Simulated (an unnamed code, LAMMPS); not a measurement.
# How settings change the result for glassy 22SiO2-48B2O3-15CaO-15K2O (mol %) (103 atoms)

One fixed geometry of glassy 22SiO2-48B2O3-15CaO-15K2O (mol %) (103 atoms) is solved on a ladder of settings. A setting counts as converged where the r.m.s. difference of forces stays under 1 % of the r.m.s. force.

Method: Kohn-Sham DFT, PBE, PAW (set soft_2), plane waves, in the unnamed code.

## 1. The structure

The cell holds 103 atoms: 6 Si, 26 B, 4 Ca, 8 K and 59 O. Its edges and angles: a = 11.110 Å, b = 11.110 Å, c = 11.110 Å, α = 90.0°, β = 90.0°, γ = 90.0°. 103 atoms (6 Si, 26 B, 4 Ca, 8 K, 59 O) placed at random at 2.25 g/cm³, melted at 3000 K for 20 ps at fixed volume with the Buckingham and Coulomb pair potential of Guillot and Sator (Geochim. Cosmochim. Acta 71, 1249 (2007)) with the boron terms of Wang et al. (J. Non-Cryst. Solids 498, 294 (2018)). Quenched from 3000 K to 300 K at 20 K/ps and fixed volume, held 10 ps at zero pressure.

What the set-up can't give: The quench rate of 20 K/ps far exceeds what a furnace or splat quench reaches, so expect more defects and frozen-in strain than in a real sample. The starting topology of bonds comes from the classical model, and needn't be the one that DFT or experiment would give. Only the Γ point is sampled in the main run, in a cell whose shortest periodic width is 11 Å.

## 2. Making the structure

A classical potential makes the cell, at a small fraction of what the same run would cost in DFT.

This step: classical MD, Buckingham and Coulomb pair potential of Guillot and Sator (Geochim. Cosmochim. Acta 71, 1249 (2007)) with the boron terms of Wang et al. (J. Non-Cryst. Solids 498, 294 (2018)) (LAMMPS 22 Jul 2025 - Update 4).

The input, in.lmp:

```
# melt-quench of Si6B26Ca4K8O59
units metal
atom_style charge
boundary p p p
region box block 0 11.1203 0 11.1203 0 11.1203
create_box 5 box
mass 1 28.0850   # Si
mass 2 10.8100   # B
mass 3 40.0780   # Ca
mass 4 39.0983   # K
mass 5 15.9990   # O
create_atoms 1 random 6 38783 NULL overlap 1.5 maxtry 2000
create_atoms 2 random 26 38790 NULL overlap 1.5 maxtry 2000
create_atoms 3 random 4 38797 NULL overlap 1.5 maxtry 2000
create_atoms 4 random 8 38804 NULL overlap 1.5 maxtry 2000
create_atoms 5 random 59 38811 NULL overlap 1.5 maxtry 2000
pair_style buck/coul/long 9.0
pair_coeff * * 0.0 1.0 0.0
pair_coeff 1 5 50306.10 0.161 46.2978   # Si-O
pair_coeff 2 5 206941.81 0.124 35.0018   # B-O
pair_coeff 3 5 155667.70 0.178 42.2597   # Ca-O
pair_coeff 4 5 2284.77 0.29 0   # K-O
pair_coeff 5 5 9022.79 0.265 85.0921   # O-O
pair_coeff 2 2 484.40 0.35 0.0   # B-B
pair_coeff 1 2 337.70 0.29 0.0   # Si-B
set type 1 charge 1.89
set type 2 charge 1.4175
set type 3 charge 0.945
set type 4 charge 0.4725
set type 5 charge -0.945
kspace_style pppm 1.0e-4
neigh_modify delay 0 every 1 check yes
thermo_style custom step time temp pe press density
thermo_modify norm yes
# [... 17 lines left out ...]
fix md all nvt temp 3000 300 0.1
run 135000 post no
unfix md
thermo 3333
fix md all npt temp 300 300 0.1 iso 0 0 1
run 10000 post no
unfix md
write_dump all custom glass.dump id type xs ys zs modify sort id
```

Started as:

```sh
> lmp -in in.lmp -log none -nocite
```

Numbers of over 12 decimals in the logs are rounded to 6 here.

The program printed:

```text
LAMMPS (22 Jul 2025 - Update 4)
Created orthogonal box = (0 0 0) to (11.1203 11.1203 11.1203)
Created 6 atoms
Created 26 atoms
Created 4 atoms
Created 8 atoms
Created 59 atoms
PPPM initialization ...
  G vector (1/distance) = 0.32388311
  grid = 9 9 9
  estimated relative force accuracy = 6.6948327e-05
   Step          Time           Temp          PotEng         Press         Density
         0   0              0              1.12951        1040290.3      2.2539953
       100   0.1            0             -10.027519      26666.37       2.2539953
       126   0.126          0             -10.070093      25454.681      2.2539953
Minimization stats:
  Stopping criterion = energy tolerance
  Energy initial, next-to-last, final =
      1.12950995067658  -10.0692793837396  -10.0700929690948
  Force two-norm initial, final = 385.00322 3.1069123
  Iterations, force evaluations = 126 208
   Step          Time           Temp          PotEng         Press         Density
         0   0              3000          -10.070093      56177.117      2.2539953
       500   0.5            3086.018      -9.7318084      42490.052      2.2539953
      1000   1              2904.0674     -9.731861       22486.553      2.2539953
   Step          Time           Temp          PotEng         Press         Density
      1000   1              2904.0674     -9.731861       22486.553      2.2539953
      3333   3.333          2967.8915     -9.7700366      29880.624      2.2539953
      6666   6.666          3059.7883     -9.8497028     -15304.598      2.2539953
      9999   9.999          3010.3149     -9.7563841      42111.173      2.2539953
     13332   13.332         3115.8871     -9.8210032      44938.769      2.2539953
     16665   16.665         3100.4308     -9.7291936      41941.435      2.2539953
[... 2 lines left out ...]
   Step          Time           Temp          PotEng         Press         Density
[... 12 lines left out ...]
   Step          Time           Temp          PotEng         Press         Density
[... 1 line left out ...]
    156651   156.651        336.36717     -10.225657     -2102.5619      2.2898911
    159984   159.984        314.96756     -10.229016      4012.1672      2.2843817
    163317   163.317        329.06125     -10.218415     -6001.2431      2.257102
    166000   166            297.08942     -10.223651      2243.7237      2.2602985
```

## 3. Plane-wave single point

The first run fixes the reference, at a cutoff of 420 eV.

The input, input.yaml:

```yaml
crystal:
  lattice:
    - [11.10995, 0.0, 0.0]
    - [0.0, 11.10995, 0.0]
    - [0.0, 0.0, 11.10995]
  atoms:
    - { symbol: Si, position: [0.48124, 0.72138, 0.19784] }
    - { symbol: Si, position: [0.25233, 0.80252, 0.75151] }
    - { symbol: Si, position: [0.67027, 0.63704, 0.88742] }
    - { symbol: Si, position: [0.85785, 0.16166, 0.28175] }
    - { symbol: Si, position: [0.15205, 0.00199, 0.45143] }
    - { symbol: Si, position: [0.60026, 0.39135, 0.73522] }
    - { symbol: B, position: [0.15286, 0.82033, 0.25438] }
    - { symbol: B, position: [0.90765, 0.8097, 0.29395] }
    - { symbol: B, position: [0.43698, 0.76121, 0.45481] }
    - { symbol: B, position: [0.90061, 0.10529, 0.87845] }
    - { symbol: B, position: [0.62517, 0.88713, 0.83712] }
    - { symbol: B, position: [0.80307, 0.9382, 0.67639] }
    - { symbol: B, position: [0.11007, 0.18558, 0.2496] }
    - { symbol: B, position: [0.86169, 0.14027, 0.55443] }
    - { symbol: B, position: [0.40233, 0.38036, 0.04771] }
    - { symbol: B, position: [0.68583, 0.30241, 0.14796] }
    - { symbol: B, position: [0.43669, 0.00996, 0.91627] }
    - { symbol: B, position: [0.34836, 0.79265, 0.97644] }
    - { symbol: B, position: [0.12884, 0.65577, 0.56631] }
    - { symbol: B, position: [0.22486, 0.5964, 0.33652] }
    - { symbol: B, position: [0.96305, 0.84759, 0.52864] }
    - { symbol: B, position: [0.86666, 0.31064, 0.73063] }
    - { symbol: B, position: [0.30015, 0.35834, 0.26984] }
    - { symbol: B, position: [0.9318, 0.70135, 0.87258] }
    - { symbol: B, position: [0.80457, 0.01, 0.07787] }
    - { symbol: B, position: [0.0472, 0.91503, 0.87985] }
    - { symbol: B, position: [0.37599, 0.95753, 0.6024] }
    - { symbol: B, position: [0.59157, 0.52555, 0.10077] }
    - { symbol: B, position: [0.008, 0.52582, 0.73164] }
    - { symbol: B, position: [0.15901, 0.98579, 0.09045] }
    - { symbol: B, position: [0.38958, 0.25587, 0.8406] }
    - { symbol: B, position: [0.71152, 0.81478, 0.15281] }
    - { symbol: Ca, position: [0.21471, 0.07758, 0.76665] }
    - { symbol: Ca, position: [0.47895, 0.48687, 0.40707] }
    - { symbol: Ca, position: [0.67662, 0.17158, 0.85888] }
    - { symbol: Ca, position: [0.4163, 0.23455, 0.56313] }
    - { symbol: K, position: [0.35406, 0.52822, 0.7045] }
    - { symbol: K, position: [0.09197, 0.30206, 0.00088] }
    - { symbol: K, position: [0.12298, 0.32618, 0.52225] }
    - { symbol: K, position: [0.93694, 0.47892, 0.31691] }
    - { symbol: K, position: [0.14849, 0.52609, 0.04489] }
    - { symbol: K, position: [0.65007, 0.95804, 0.42296] }
    - { symbol: K, position: [0.74532, 0.62919, 0.55032] }
    - { symbol: K, position: [0.39905, 0.04629, 0.26584] }
    - { symbol: O, position: [0.64739, 0.6097, 0.02819] }
    - { symbol: O, position: [0.2134, 0.71281, 0.64125] }
    - { symbol: O, position: [0.55457, 0.40114, 0.59654] }
    - { symbol: O, position: [0.36372, 0.92095, 0.96374] }
    - { symbol: O, position: [0.54039, 0.58501, 0.21285] }
    - { symbol: O, position: [0.89162, 0.25567, 0.61086] }
    - { symbol: O, position: [0.89447, 0.21985, 0.82774] }
    - { symbol: O, position: [0.8459, 0.0834, 0.98788] }
    - { symbol: O, position: [0.87491, 0.85101, 0.62522] }
    - { symbol: O, position: [0.02201, 0.82367, 0.24109] }
    - { symbol: O, position: [0.26063, 0.02353, 0.55734] }
    - { symbol: O, position: [0.19402, 0.61594, 0.456] }
    - { symbol: O, position: [0.49067, 0.46784, 0.03677] }
    - { symbol: O, position: [0.19364, 0.69225, 0.26078] }
    - { symbol: O, position: [0.74429, 0.25158, 0.25061] }
    - { symbol: O, position: [0.3571, 0.31065, 0.37849] }
    - { symbol: O, position: [0.40519, 0.73365, 0.07128] }
    - { symbol: O, position: [0.80963, 0.05378, 0.62809] }
    - { symbol: O, position: [0.00416, 0.61605, 0.81966] }
    - { symbol: O, position: [0.96522, 0.01502, 0.82728] }
    - { symbol: O, position: [0.34579, 0.90477, 0.7191] }
    - { symbol: O, position: [0.13323, 0.88096, 0.7827] }
    - { symbol: O, position: [0.39498, 0.126, 0.88546] }
    - { symbol: O, position: [0.51288, 0.29212, 0.79661] }
    - { symbol: O, position: [0.40191, 0.86355, 0.51852] }
    - { symbol: O, position: [0.30826, 0.264, 0.74042] }
    - { symbol: O, position: [0.89658, 0.84574, 0.4135] }
    - { symbol: O, position: [0.86476, 0.13702, 0.4292] }
    - { symbol: O, position: [0.35515, 0.3331, 0.93886] }
    - { symbol: O, position: [0.1879, 0.88793, 0.36452] }
    - { symbol: O, position: [0.59254, 0.81038, 0.18651] }
    - { symbol: O, position: [0.03529, 0.95793, 0.52612] }
    - { symbol: O, position: [0.1836, 0.29171, 0.2535] }
    - { symbol: O, position: [0.4801, 0.03948, 0.60294] }
    [... 19 atom lines left out ...]
    - { symbol: O, position: [0.80858, 0.67324, 0.87053] }
    - { symbol: O, position: [0.59971, 0.76092, 0.85642] }
    - { symbol: O, position: [0.03082, 0.7368, 0.53268] }
    - { symbol: O, position: [0.11644, 0.97493, 0.97346] }
    - { symbol: O, position: [0.29659, 0.73857, 0.87422] }
    - { symbol: O, position: [0.72927, 0.92074, 0.77598] }
kpoints:
  mp_grid: { grid: [1, 1, 1] }
hamiltonian:
  xc: pbe
scf:
  occupations: { method: gaussian, width: 0.05 }
output:
  forces: true
  stress: true
  populations: true
  dos:
    method: { smearing: { sigma: 0.08 } }
    de: 0.1
    projected: { site_lists: { B: [B], Ca: [Ca], K: [K], O: [O], Si: [Si] } }
  eigenvalues: true
  write_density: true
  write_potential: true
  volumetric_format: npy
```

Started as:

```sh
> dft run input.yaml --threads 4 --pin off --max-ram 8192MiB --backend cpu --events-out ev --progress --plain --runs-dir out
```

The program printed:

```text
Engine: dft, aarch64-unknown-linux-gnu
Pseudopotentials: kind: paw
Pseudopotential: Si, paw, valence charge 4, recommended cutoff 420 eV (normal), Si.paw
Pseudopotential: B, paw, valence charge 3, recommended cutoff 420 eV (normal), B.paw
Pseudopotential: Ca, paw, valence charge 10, recommended cutoff 420 eV (normal), Ca.paw
Pseudopotential: K, paw, valence charge 9, recommended cutoff 420 eV (normal), K.paw
Pseudopotential: O, paw, valence charge 6, recommended cutoff 420 eV (normal), O.paw
Functional definition: PBE
  parameter kappa = 0.804
  parameter beta = 0.066725
  exchange = pbe_x(kappa = kappa, mu = beta*pi^2/3)
  correlation = pbe_c(beta = beta)
Crystal: 103 atoms, lattice volume = 1371.312 Å³
Basis set: ecut = 420 eV, 26865 PW (Γ), exchange–correlation on 150×150×150 points (8 copies of the dense FFT grid, shifted against one another)
Bands: 387, of which v1, the nominal top of the filled ones, is band 284 counted from 1 (283 counted from 0)
Symmetry: 1 space group operations
Space group: P1 (ITA 1), of the structure as read, at distance tolerance 1.1e-4 Å
k-points: 1
Non-local potential: Si, projectors of the file, l = 0: 2, l = 1: 2, l = 2: 2
Non-local potential: B, projectors of the file, l = 0: 2, l = 1: 2, l = 2: 1
Non-local potential: Ca, projectors of the file, l = 0: 3, l = 1: 2, l = 2: 2
Non-local potential: K, projectors of the file, l = 0: 3, l = 1: 2, l = 2: 2
Non-local potential: O, projectors of the file, l = 0: 2, l = 1: 2, l = 2: 1
PAW form: soft (Blöchl's): semilocal exchange-correlation on the pseudo side does not see the compensation charge
PAW one-centre angular grid: Si, 110 points (default); XC on 64 Gauss nodes
PAW one-centre angular grid: B, 110 points (default); XC on 64 Gauss nodes
PAW one-centre angular grid: Ca, 110 points (default); XC on 64 Gauss nodes
PAW one-centre angular grid: K, 110 points (default); XC on 64 Gauss nodes
PAW one-centre angular grid: O, 110 points (default); XC on 64 Gauss nodes
Initial density: superposition of atomic densities (neutral atoms: chi_scale 0, normalization atom), corrected by the library's trained network
Initial wavefunctions: pseudopotential atomic-orbital guess
Functional: x = pbe(κ = 0.804, μ = 0.219515), c = pbe(β = 0.066725)
SCF iter   1: F=—  HF=-61009.102310 eV  |F-HF|=—  |Δ(HF+E_count)|=         —  Δρ=3.76e-3  dr2=2.90e-1  ethr=1.77e-3  ⟨swp⟩=7.0  Hψ=1871  notcnv=0  defer=87
preconditioner: auto → Resta (q_TF=auto, 2.356 Å⁻¹)  ε∞=3.3  [insulator: Δε(μ)=2.303 eV  Ē_g=15.559 eV  σ=0.050 eV  W_gap=1.00  n_scr=304 (ndim 8)  ℏωp=23.4 eV  f_vac=0.166  D(μ)=0.00/eV (n_scr^D=0)  ε∞_Penn≈3.3]
SCF iter   2: F=—  HF=-61009.055467 eV  |F-HF|=—  |Δ(HF+E_count)|=   4.68e-2  Δρ=1.93e-3  dr2=6.38e-2  ethr=5.11e-5  ⟨swp⟩=2.0  Hψ=656  notcnv=0  defer=99
SCF iter   3: F=—  HF=-61009.049599 eV  |F-HF|=—  |Δ(HF+E_count)|=   5.87e-3  Δρ=8.13e-4  dr2=1.89e-2  ethr=1.12e-5  ⟨swp⟩=2.0  Hψ=496  notcnv=0  defer=99
SCF iter   4: F=—  HF=-61009.046859 eV  |F-HF|=—  |Δ(HF+E_count)|=   2.74e-3  Δρ=3.61e-4  dr2=2.22e-3  ethr=3.32e-6  ⟨swp⟩=2.0  Hψ=498  notcnv=0  defer=99
SCF iter   5: F=—  HF=-61009.046790 eV  |F-HF|=—  |Δ(HF+E_count)|=   6.88e-5  Δρ=2.11e-4  dr2=6.55e-4  ethr=3.91e-7  ⟨swp⟩=3.0  Hψ=499  notcnv=0  defer=99
SCF iter   6: F=—  HF=-61009.046768 eV  |F-HF|=—  |Δ(HF+E_count)|=   2.24e-5  Δρ=6.20e-5  dr2=6.07e-5  ethr=1.15e-7  ⟨swp⟩=3.0  Hψ=498  notcnv=0  defer=99
SCF iter   7: F=—  HF=-61009.044312 eV  |F-HF|=—  |Δ(HF+E_count)|=   2.46e-3  Δρ=2.93e-5  dr2=1.19e-5  ethr=1.07e-8  ⟨swp⟩=2.0  Hψ=659  notcnv=0  defer=99
SCF iter   8: F=—  HF=-61009.044316 eV  |F-HF|=—  |Δ(HF+E_count)|=   3.51e-6  Δρ=1.14e-5  dr2=2.01e-6  ethr=2.10e-9  ⟨swp⟩=2.0  Hψ=516  notcnv=0  defer=99
SCF iter   9: F=—  HF=-61009.044316 eV  |F-HF|=—  |Δ(HF+E_count)|=   4.79e-7  Δρ=4.12e-6  dr2=2.59e-7  ethr=3.53e-10  ⟨swp⟩=2.0  Hψ=506  notcnv=0  defer=99
SCF iter  10: F=—  HF=-61009.044316 eV  |F-HF|=—  |Δ(HF+E_count)|=   1.30e-7  Δρ=3.10e-6  dr2=1.11e-7  ethr=1.76e-11  ⟨swp⟩=22.0  Hψ=3820  notcnv=0
SCF iter  11: F=-61009.044316 eV  HF=-61009.044316 eV  |F-HF|=4.44e-9  |Δ(HF+E_count)|=   3.04e-9  Δρ=6.27e-7  dr2=5.57e-9  ethr=1.76e-11  ⟨swp⟩=10.0  Hψ=2318  notcnv=0
SCF 1 converged in 11 iterations: F = -61009.044316 eV  dr2 = 5.57e-9
  greatest PAW one-centre occupation: 0.995 electrons in one spin orbital (limit 2), on the Ca atom at site 34 (counted from 0), in its partial waves of l = 0
SCF converged after 11 iterations
Free energy (F): -61009.044316 eV
Harris-Foulkes:  -61009.044316 eV  (|F-HF|=4.44e-9)
Internal energy: -61009.044316 eV  (E = F + TS)
E sigma→0 (E₀):  -61009.044316 eV
Fermi energy:    5.396399 eV
--- Per-component energies (eV) ---
  E_band       = -3502.026100
  E_kinetic    = 15086.286928
  E_local      = -42632.814783  (includes V_loc(G=0)·N_el)
  E_nonlocal   = 3628.163487
  E_hartree    = 15978.605232
  E_xc         = -7132.960531
  E_vxc        = -8808.208289  (∫ρ·V_xc dr)
  E_paw        = -24179.580179  (= ΣΔE_a)
  E_vpaw       = -2732.815051  (= ΣTr[D̂ρ^β])
  E_aug_tail   = 0.150250  (compensation charges beyond the density's cutoff)
  E_ewald      = -21756.894721
  E_smearing   = -0.000000  (= −TS)
  E_closure    = -0.000000  (closes the sum)
  Σ components = -61009.044316   (vs F -61009.044316, Δ=0.00e0)
--- Forces (eV/Å), atoms counted from 1 ---
  atom   1  Si    -1.15465565    -1.84817075     1.19076838
  atom   2  Si    -3.42340218    -0.19982519    -2.07803480
  atom   3  Si    -0.07411706    -0.48875961     0.97372127
  atom   4  Si     0.12899056     0.19278482    -0.46682446
  atom   5  Si     0.05434955    -2.81535351    -1.36999021
  atom   6  Si     1.37379048     1.19686989    -0.82681197
  atom   7  B     -0.75788626     1.12774231     2.30671973
  atom   8  B      3.54689806     1.95339131     1.04357730
  atom   9  B     -0.28201084     0.33000295     3.05632059
  atom  10  B      1.99659689    -1.16035492    -0.58760903
  atom  11  B      0.31453683    -2.24751244     0.13384280
  atom  12  B      2.20440481    -0.64110655    -0.98913075
  atom  13  B      1.67989097    -1.61431979     0.79873569
  atom  14  B     -0.06321764     1.81292376     0.91275150
[...]
atom 102  O      0.96821126    -1.66271424     2.64860790
  atom 103  O     -1.10062298     0.32206823     0.09222455
  max |Σ_I F_I| component: 1.79e-5 eV/Å
--- Stress (GPa, compression-positive) ---
       -1.057015      -0.776009      -0.716278
       -0.776003      -5.466053      -0.554994
       -0.716282      -0.554997      -4.554456
  P = ⅓ Tr σ = -3.6925 GPa (-36.925 kbar)
--- Band table (eV) ---
  k-point 0: bands = ["-35.9707", "-35.9222", "-35.8138", "-35.1084", [... 371 levels ...], "12.2533", "12.3524", "12.3933", "12.4314", "12.4870", "12.5276", "12.5574", "12.6030", "12.6631", "12.6743", "12.6872", "12.7562"]
--- Löwdin populations: 103 sites ---
  site symbol       q [e]
     0     Si      2.2550
     1     Si      2.2673
     2     Si      2.2348
[...]
102      O      6.3984
  spilling = 0.009781 (of n_electrons = 568.000000)
```

Run time: 24 s. Hardware: 4 threads of Arm Neoverse V2, shared host; peak memory 1.8 GiB.

In the SCF lines HF is the Harris–Foulkes energy and dr2 the Hartree energy of the density residual, in eV; the loop may stop once dr2 is under the threshold and the program's other checks hold. Hψ counts applications of the Hamiltonian.

Numbers from this run:

```
free energy                                      : -61009.0443 eV
free energy per atom                             : -592.3208 eV/atom
SCF cycles                                       : 11
pressure                                         : -3.693 GPa
r.m.s. force component                           : 1.168 eV/Å
longest force                                    : 4.182 eV/Å
Fermi energy                                     : 5.396 eV
gap (highest filled to lowest empty level) : 1.97 eV
spilling of the projection                       : 0.009781
```

The r.m.s. force component of 1.2 eV/Å and the pressure of -3.7 GPa set the scale for the differences below.

(Continued in part 2 of 4.)

[Logs are printed without paths, hosts, clocks, repeated set-up lines and the standing remarks that a program may print on its own settings, such as how far it seeks lower states.]

[Hosts, paths, dates, database ids (printed as entryN), source tags and the programs' standing remarks are cut or masked in the printed files.]
